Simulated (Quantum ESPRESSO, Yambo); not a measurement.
# CdTe (F-43m): Bethe-Salpeter spectra with Yambo, part 2 of 3

Aim: the absorption spectrum of CdTe (F-43m) with electron-hole interaction, and what each part of the kernel does.

Quantum ESPRESSO 7.5 and Yambo 5.3.0; PBE and many-body steps on it, plane waves. Known limits of the many-body steps: not at the basis limit; no spin-orbit coupling; coarse k mesh; bindings not settled in the k mesh.

So far. Step 4 (Screening and self-energy, 4×4×4 mesh, 171 bands …): The gap on the mesh goes from 0.87 eV to 1.67 eV, a correction of +0.80 eV. Step 5 (Excitons): The lowest state lies at 1.569 eV, 0.102 eV under the direct gap.

The database entry behind the starting cell differs from later determinations by our own check (an axis about 1.1 % short against later determinations), so it need not match the best structure at ambient conditions.

## (6) Levels from G0W0

This step: Bethe-Salpeter equation on PBE with G0W0 levels, plane waves, norm-conserving pseudopotentials.

bse4.in reads:

```
optics
bss
bse
em1s
dipoles
rim_cut
RandQpts= 1000000
RandGvec= 1 RL
Chimod= "HARTREE"
BSKmod= "SEX"
BSEmod= "resonant"
BSSmod= "d"
BSENGexx= 30 Ry
BSENGBlk= 6 Ry
% BSEQptR
 1 | 1 |
%
% BSEBands
 20 | 27 |
%
% BEnRange
 0 | 5 | eV
%
% BDmRange
 0.1 | 0.1 | eV
%
BEnSteps= 101
% BLongDir
 1 | 0 | 0 |
%
% BndsRnXs
 1 | 91 |
%
NGsBlkXs= 6 Ry
% LongDrXs
 1 | 1 | 1 |
%
KfnQPdb= "E < ./gw1/ndb.QP"
WRbsWF
```

The run is started by

```sh
$ OMP_NUM_THREADS=1 mpirun -n 4 yambo -F bse4.in -J bse4,bse3_W -C bse4 > bse4.log
```

The program printed:

```text
 Yambo, version 5.3.0

 [02] CORE Variables Setup
 =========================

  [... cell, symmetries and grids as in the set-up ...]

  [02.05] Energies & Occupations
  ==============================

  [X] === General ===
  [X] Electronic Temperature                        :  0.000000  0.000000 [eV K]
  [X] Bosonic    Temperature                        :  0.000000  0.000000 [eV K]
  [X] Finite Temperature mode                       : no
  [X] El. density                                   :  0.66825E+24 [cm-3]
  [X] Fermi Level                                   :  8.767355 [eV]

  [X] === Gaps and Widths ===
  [X] Conduction Band Min                           :  0.870059 [eV]
  [X] Valence Band Max                              :  0.000000 [eV]
  [X] Filled Bands                                  :  22
  [X] Empty Bands                                   :   23  171
  [X] Direct Gap                                    :  0.870059 [eV]
  [X] Direct Gap localized at k                     :  1
  [X] Indirect Gap                                  :  0.870059 [eV]
  [X] Indirect Gap between kpts                     :  1  1
  [X] Last valence band width                       :  2.333765 [eV]
  [X] 1st conduction band width                     :  3.502416 [eV]

 [03] Transferred momenta grid and indexing
 ==========================================

 IBZ Q-points                                      :   8
 BZ  Q-points                                      :   64

 K/Q-points units:
 rlu = crystal or reduced units; cc = cartesian coordinates; iku = interal k-units

 Q [1]          [rlu]:  0.000000  0.000000  0.000000
 Q [2]          [rlu]: -0.91950E-18 -0.91950E-18  0.25000
 Q [3]          [rlu]:  0.18390E-17  0.18390E-17 -0.50000
[...]
[K+QP] === Gaps and Widths ===
  [K+QP] Conduction Band Min                        :  1.670895 [eV]
  [K+QP] Valence Band Max                           : -0.751680E-4 [eV]
  [K+QP] Filled Bands                               :  22
  [K+QP] Empty Bands                                :   23  171
  [K+QP] Direct Gap                                 :  1.670970 [eV]
  [K+QP] Direct Gap localized at k                  :  1
  [K+QP] Indirect Gap                               :  1.670970 [eV]
  [K+QP] Indirect Gap between kpts                  :  1  1
  [K+QP] Last valence band width                    :  2.570157 [eV]
  [K+QP] 1st conduction band width                  :  3.678455 [eV]

  [coarse-grid] Minimum Bare Gap        [ev]:  0.870059
  [coarse-grid] Minimum Gap Correction  [ev]:  0.800911

  Eqp @ K [1]
  -158.7965 -108.8241 -108.8241 -108.8241 -102.2587  -63.3140  -63.3140  -63.3140
  -36.10322 -36.10322 -36.10322 -36.09425 -36.09425 -11.36814  -8.39862  -8.39862
   -8.39862     -8.11345     -8.11345    -0.580406E-4   0.00000    -0.751680E-4   1.67089      5.31037
[...]
Eqp @ K [2]
[...]
Eqp @ K [3]
[...]
Eqp @ K [4]
[...]
Eqp @ K [5]
[...]
[... 2 further k-points ...]
  Eqp @ K [8]
[...]
16.12546  16.27097  17.31157  18.15704  18.40123  20.16847  20.86035  21.40059
   21.87233  22.37101  22.88969  23.04745  23.44861  24.47853  27.79178  27.93811

 [06] Dipoles
 ============

  [06.01] Setup: observables and procedures
  =========================================

  [WARNING] [r,Vnl^pseudo] included in position and velocity dipoles.

  [WARNING] In case H contains other non local terms, these are neglected

 [07] Static Dielectric Matrix
 =============================

    [08.01.05.02] Main kernel loop
    ==============================

    [08.01.05.03] Wave-Function Phases
    ==================================

    [BSE] WF phases found       :  54.49219 [o/o]

   [08.01.06] BSE solver(s) @q1
   ============================

   [08.01.07] Diago Solver @q1
   ===========================

 [11] Game Over & Game summary
```

Hardware: 4 MPI ranks of Arm Neoverse V1, shared host.

Numbers from this step:

| Item | Value |
| --- | --- |
| transitions in the window | 960 |
| direct gap of the transition levels | 1.671 eV |
| lowest state | 1.569 eV |
| first strong exciton (over a fiftieth of the strongest listed) | 1.569 eV |
| binding of the lowest state below the direct gap | 0.1015 eV |
| Coulomb term of one mesh cell | 0.1201 eV |

The binding is 0.85 times the screened Coulomb term of one mesh cell (0.12 eV), so it is not shown settled.

The lowest state lies at 1.569 eV, 0.102 eV under the direct gap.

Field along x; broadening 0.1 eV; transition window only. Limits: finite bands, cutoff and mesh; no spin-orbit coupling; exciton not shown settled in the k mesh. Table of ε₂ by photon energy; read off at these points:

```csv
photon energy (eV),BSE,no electron-hole interaction
0.00,0.348,0.271
0.15,0.412,0.316
0.25,0.466,0.353
0.40,0.573,0.425
0.55,0.726,0.525
0.70,0.958,0.670
0.80,1.19,0.809
0.95,1.75,1.13
1.10,2.89,1.71
1.20,4.44,2.42
1.35,10.9,4.79
1.50,41.9,13.5
1.55,59.8,21.3
1.60,57.0,34.8
1.75,14.9,32.2
1.90,5.68,8.65
2.05,3.18,3.78
2.15,2.51,2.63
2.30,2.11,1.86
2.45,2.18,1.60
2.55,2.49,1.59
2.70,3.66,1.82
2.85,7.11,2.49
2.95,14.0,3.47
3.10,52.8,7.46
3.15,56.7,10.7
3.25,26.1,26.0
3.40,12.9,31.4
3.50,9.35,26.3
3.65,3.88,10.9
3.80,2.43,4.27
3.90,2.06,2.92
4.05,1.90,2.09
4.20,2.12,1.83
4.30,2.53,1.86
4.45,4.04,2.19
4.60,9.02,3.13
4.75,32.7,5.83
4.80,45.3,7.84
4.85,43.0,11.2
5.00,20.3,32.2
```

## (7) Triplet (no exchange term)

This step: Bethe-Salpeter equation on PBE with a scissors shift, plane waves, norm-conserving pseudopotentials.

bse5.in, as its differences from bse4.in of step 6:

```diff
@@ -12,3 +12,3 @@
 BSSmod= "d"
-BSENGexx= 30 Ry
+BSENGexx= 1 RL
 BSENGBlk= 6 Ry
@@ -37,3 +37,5 @@
 %
-KfnQPdb= "E < ./gw1/ndb.QP"
+% KfnQP_E
+ 0.801 | 1.0 | 1.0 |
+%
 WRbsWF
```

The run is started by

```sh
$ OMP_NUM_THREADS=1 mpirun -n 4 yambo -F bse5.in -J bse5,bse3_W -C bse5 > bse5.log
```

The program printed:

```text
 Yambo, version 5.3.0

 [02] CORE Variables Setup
 =========================

  [... cell, symmetries and grids as in the set-up ...]

  [02.05] Energies & Occupations
  ==============================

  [X] === General ===
  [X] Electronic Temperature                        :  0.000000  0.000000 [eV K]
  [X] Bosonic    Temperature                        :  0.000000  0.000000 [eV K]
  [X] Finite Temperature mode                       : no
  [X] El. density                                   :  0.66825E+24 [cm-3]
  [X] Fermi Level                                   :  8.767355 [eV]

  [X] === Gaps and Widths ===
  [X] Conduction Band Min                           :  0.870059 [eV]
  [X] Valence Band Max                              :  0.000000 [eV]
  [X] Filled Bands                                  :  22
  [X] Empty Bands                                   :   23  171
  [X] Direct Gap                                    :  0.870059 [eV]
  [X] Direct Gap localized at k                     :  1
  [X] Indirect Gap                                  :  0.870059 [eV]
  [X] Indirect Gap between kpts                     :  1  1
  [X] Last valence band width                       :  2.333765 [eV]
  [X] 1st conduction band width                     :  3.502416 [eV]

 [03] Transferred momenta grid and indexing
 ==========================================

 IBZ Q-points                                      :   8
 BZ  Q-points                                      :   64

 K/Q-points units:
 rlu = crystal or reduced units; cc = cartesian coordinates; iku = interal k-units

 Q [1]          [rlu]:  0.000000  0.000000  0.000000
 Q [2]          [rlu]: -0.91950E-18 -0.91950E-18  0.25000
 Q [3]          [rlu]:  0.18390E-17  0.18390E-17 -0.50000
[...]
[K+QP] === Gaps and Widths ===
  [K+QP] Conduction Band Min                        :  1.671059 [eV]
  [K+QP] Valence Band Max                           :  0.000000 [eV]
  [K+QP] Filled Bands                               :  22
  [K+QP] Empty Bands                                :   23  171
  [K+QP] Direct Gap                                 :  1.671059 [eV]
  [K+QP] Direct Gap localized at k                  :  1
  [K+QP] Indirect Gap                               :  1.671059 [eV]
  [K+QP] Indirect Gap between kpts                  :  1  1
  [K+QP] Last valence band width                    :  2.333765 [eV]
  [K+QP] 1st conduction band width                  :  3.502416 [eV]

  [coarse-grid] Minimum Bare Gap        [ev]:  0.870059
  [coarse-grid] Minimum Gap Correction  [ev]:  0.801000

  Eqp @ K [1]
  -158.7964 -108.8240 -108.8240 -108.8240 -102.2587  -63.3139  -63.3139  -63.3139
  -36.10317 -36.10317 -36.10317 -36.09420 -36.09420 -11.36809  -8.39856  -8.39856
   -8.3986      -8.1134      -8.1134     -0.35573E-09 -0.18909E-09   0.0000       1.6711       5.3977
[...]
Eqp @ K [2]
[...]
Eqp @ K [3]
[...]
Eqp @ K [4]
[...]
Eqp @ K [5]
[...]
[... 2 further k-points ...]
  Eqp @ K [8]
[...]
15.98580  16.13131  17.17191  18.01737  18.26157  20.02881  20.72068  21.26093
   21.73267  22.23134  22.75002  22.90779  23.30895  24.33886  27.65212  27.79845

 [06] Dipoles
 ============

  [06.01] Setup: observables and procedures
  =========================================

  [WARNING] [r,Vnl^pseudo] included in position and velocity dipoles.

  [WARNING] In case H contains other non local terms, these are neglected

 [07] Static Dielectric Matrix
 =============================

    [08.01.05.02] Main kernel loop
    ==============================

    [08.01.05.03] Wave-Function Phases
    ==================================

    [BSE] WF phases found       :  54.49219 [o/o]

   [08.01.06] BSE solver(s) @q1
   ============================

   [08.01.07] Diago Solver @q1
   ===========================

 [11] Game Over & Game summary
```

The lowest triplet lies at 1.554 eV; without spin-orbit coupling triplets are dark, so no spectrum is read.

## (8) Beyond Tamm-Dancoff

bse6.in, as its differences from bse5.in of step 7:

```diff
@@ -10,5 +10,5 @@
 BSKmod= "SEX"
-BSEmod= "resonant"
+BSEmod= "coupling"
 BSSmod= "d"
-BSENGexx= 1 RL
+BSENGexx= 30 Ry
 BSENGBlk= 6 Ry
```

The run is started by

```sh
$ OMP_NUM_THREADS=1 mpirun -n 4 yambo -F bse6.in -J bse6,bse3_W -C bse6 > bse6.log
```

The program printed:

```text
 Yambo, version 5.3.0

 [02] CORE Variables Setup
 =========================

  [... cell, symmetries and grids as in the set-up ...]

  [02.05] Energies & Occupations
  ==============================

  [X] === General ===
  [X] Electronic Temperature                        :  0.000000  0.000000 [eV K]
  [X] Bosonic    Temperature                        :  0.000000  0.000000 [eV K]
  [X] Finite Temperature mode                       : no
  [X] El. density                                   :  0.66825E+24 [cm-3]
[...]
=========================================

  [WARNING] [r,Vnl^pseudo] included in position and velocity dipoles.

  [WARNING] In case H contains other non local terms, these are neglected

 [07] Static Dielectric Matrix
 =============================

    [08.01.05.02] Main kernel loop
    ==============================

    [08.01.05.03] Wave-Function Phases
    ==================================

    [BSE] WF phases found       :  54.49219 [o/o]

   [08.01.06] BSE solver(s) @q1
   ============================

   [08.01.07] Diago Solver @q1
   ===========================

   [WARNING] Parallel non-herm diag not yet implemented. Switching to LK

 [11] Game Over & Game summary
```

This step gave:

```yaml
transitions_in_the_window: 960
direct_gap_of_the_transition_levels: 1.671 eV
lowest_state: 1.569 eV
first_strong_exciton_over_a_fiftieth_of_the_strongest_listed: 1.569 eV
binding_of_the_lowest_state_below_the_direct_gap: 0.1024 eV
coulomb_term_of_one_mesh_cell: 0.1201 eV
```

The binding is 0.85 times the screened Coulomb term of one mesh cell (0.12 eV), so it is not shown settled.

The lowest state lies at 1.569 eV, 0.102 eV under the direct gap.

## (9) Finite momentum (q 2)

bse7.in, as its differences from bse6.in of step 8:

```diff
@@ -10,3 +10,3 @@
 BSKmod= "SEX"
-BSEmod= "coupling"
+BSEmod= "resonant"
 BSSmod= "d"
@@ -15,3 +15,3 @@
 % BSEQptR
- 1 | 1 |
+ 2 | 2 |
 %
```

The run is started by

```sh
$ OMP_NUM_THREADS=1 mpirun -n 4 yambo -F bse7.in -J bse7,bse3_W -C bse7 > bse7.log
```

The program printed:

```text
 Yambo, version 5.3.0

 [02] CORE Variables Setup
 =========================

  [... cell, symmetries and grids as in the set-up ...]

  [02.05] Energies & Occupations
  ==============================

  [X] === General ===
  [X] Electronic Temperature                        :  0.000000  0.000000 [eV K]
  [X] Bosonic    Temperature                        :  0.000000  0.000000 [eV K]
  [X] Finite Temperature mode                       : no
  [X] El. density                                   :  0.66825E+24 [cm-3]
[...]
[06] Dipoles
 ============

  [06.01] Setup: observables and procedures
  =========================================

  [WARNING] [r,Vnl^pseudo] included in position and velocity dipoles.

  [WARNING] In case H contains other non local terms, these are neglected

 [07] Static Dielectric Matrix
 =============================

    [08.01.05.02] Main kernel loop
    ==============================

    [08.01.05.03] Wave-Function Phases
    ==================================

    [BSE] WF phases found       :  54.49219 [o/o]

   [08.01.06] BSE solver(s) @q2
   ============================

   [08.01.07] Diago Solver @q2
   ===========================

 [11] Game Over & Game summary
```

Numbers from this step:

```
transitions in the window                                      : 960
lowest state                                                   : 2.026 eV
first strong exciton (over a fiftieth of the strongest listed) : 2.766 eV
```

The lowest state lies at 2.026 eV.

## (10) Finite momentum (q 3)

bse8.in, as its differences from bse7.in of step 9:

```diff
@@ -15,3 +15,3 @@
 % BSEQptR
- 2 | 2 |
+ 3 | 3 |
 %
```

The run is started by

```sh
$ OMP_NUM_THREADS=1 mpirun -n 4 yambo -F bse8.in -J bse8,bse3_W -C bse8 > bse8.log
```

The program printed:

```text
 Yambo, version 5.3.0

 [02] CORE Variables Setup
 =========================

  [... cell, symmetries and grids as in the set-up ...]

  [02.05] Energies & Occupations
  ==============================

  [X] === General ===
  [X] Electronic Temperature                        :  0.000000  0.000000 [eV K]
  [X] Bosonic    Temperature                        :  0.000000  0.000000 [eV K]
  [X] Finite Temperature mode                       : no
  [X] El. density                                   :  0.66825E+24 [cm-3]
[...]
[06] Dipoles
 ============

  [06.01] Setup: observables and procedures
  =========================================

  [WARNING] [r,Vnl^pseudo] included in position and velocity dipoles.

  [WARNING] In case H contains other non local terms, these are neglected

 [07] Static Dielectric Matrix
 =============================

    [08.01.05.02] Main kernel loop
    ==============================

    [08.01.05.03] Wave-Function Phases
    ==================================

    [BSE] WF phases found       :  54.49219 [o/o]

   [08.01.06] BSE solver(s) @q3
   ============================

   [08.01.07] Diago Solver @q3
   ===========================

 [11] Game Over & Game summary
```

This step gave:

```
transitions in the window                                      : 960
lowest state                                                   : 2.390 eV
first strong exciton (over a fiftieth of the strongest listed) : 2.571 eV
```

The lowest state lies at 2.390 eV.

The ε₂ has structure finer than the step of the table below, so its rows give means over 0.2 eV, whole bins alone (the curve runs from 0 to 5 eV). Peaks (eV: height): BSE 4.15: 0.585, 4.55: 0.589; no electron-hole interaction 2.65: 0.0940, 4.25: 0.475, 4.65: 0.288.

Longitudinal response along q; broadening 0.1 eV; transition window only; momentum transfer q number 3. Limits: finite bands, cutoff and mesh; no spin-orbit coupling; exciton not shown settled in the k mesh. ε₂ against photon energy; means over each step:

```
photon energy (eV)      BSE  no electron-hole interaction
               0.2  0.00931                       0.00864
               0.4  0.00990                       0.00915
               0.6   0.0106                       0.00971
               0.8   0.0113                        0.0103
               1.0   0.0121                        0.0110
               1.2   0.0131                        0.0118
               1.4   0.0142                        0.0127
               1.6   0.0155                        0.0138
               1.8   0.0171                        0.0152
               2.0   0.0195                        0.0171
               2.2   0.0238                        0.0202
               2.4   0.0401                        0.0293
               2.6   0.0702                        0.0715
               2.8   0.0385                        0.0511
               3.0   0.0346                        0.0314
               3.2   0.0386                        0.0313
               3.4   0.0466                        0.0354
               3.6   0.0617                        0.0432
               3.8    0.100                        0.0596
               4.0    0.282                         0.115
               4.2    0.495                         0.363
               4.4    0.379                         0.288
               4.6    0.475                         0.256
               4.8    0.477                         0.219
```

## (11) RPA with local fields (no direct term)

bse9.in reads:

```
optics
bss
bse
em1s
dipoles
rim_cut
RandQpts= 1000000
RandGvec= 1 RL
Chimod= "HARTREE"
BSKmod= "HARTREE"
BSEmod= "resonant"
BSSmod= "h"
BSENGexx= 30 Ry
BSENGBlk= 6 Ry
% BSEQptR
 1 | 1 |
%
% BSEBands
 20 | 27 |
%
% BEnRange
 0 | 7 | eV
%
% BDmRange
 0.1 | 0.1 | eV
%
BEnSteps= 141
% BLongDir
 1 | 0 | 0 |
%
% BndsRnXs
 1 | 91 |
%
NGsBlkXs= 6 Ry
% LongDrXs
 1 | 1 | 1 |
%
% KfnQP_E
 0.801 | 1.0 | 1.0 |
%
BSHayTrs= -0.02
```

The run is started by

```sh
$ OMP_NUM_THREADS=1 mpirun -n 4 yambo -F bse9.in -J bse9,bse3_W -C bse9 > bse9.log
```

The program printed:

```text
 Yambo, version 5.3.0

 [02] CORE Variables Setup
 =========================

  [... cell, symmetries and grids as in the set-up ...]

  [02.05] Energies & Occupations
  ==============================

  [X] === General ===
  [X] Electronic Temperature                        :  0.000000  0.000000 [eV K]
  [X] Bosonic    Temperature                        :  0.000000  0.000000 [eV K]
  [X] Finite Temperature mode                       : no
  [X] El. density                                   :  0.66825E+24 [cm-3]
[...]
=============================================

   [BSE] Exchange components :  1291

   [08.01.06] Main kernel loop
   ===========================

  [08.02] BSE solver(s) @q1
  =========================

  [08.03] Haydock Solver in the optics basis @q1 using the hermitian scheme
  =========================================================================

  Accuracy (requested)      : -0.020000 [o/o]

  [WARNING] [EPS_extend] Possible inaccuracy in the EPS prolungation

  [WARNING] [EPS_extend] Possible inaccuracy in the EPS prolungation

  [WARNING] [EPS_extend] Possible inaccuracy in the EPS prolungation
  Iterations                :   39

 [11] Game Over & Game summary
```

Numbers from this step:

```
transitions in the window           : 960
direct gap of the transition levels : 1.671 eV
```

(Continued in part 3 of 3.)

[Paths, hosts, dates, memory and timing lines, banners, echoed tables and standing remarks are left out of the program output.]

[Logs are printed without paths, hosts, clocks, repeated set-up lines and the standing remarks that a program may print on its own settings, such as how far it seeks lower states.]

[Runs of the session that timed out or met a known fault of the program may be left out.]

[Hosts, paths, dates, database ids (printed as entryN), source tags and the programs' standing remarks are cut or masked in the printed files.]
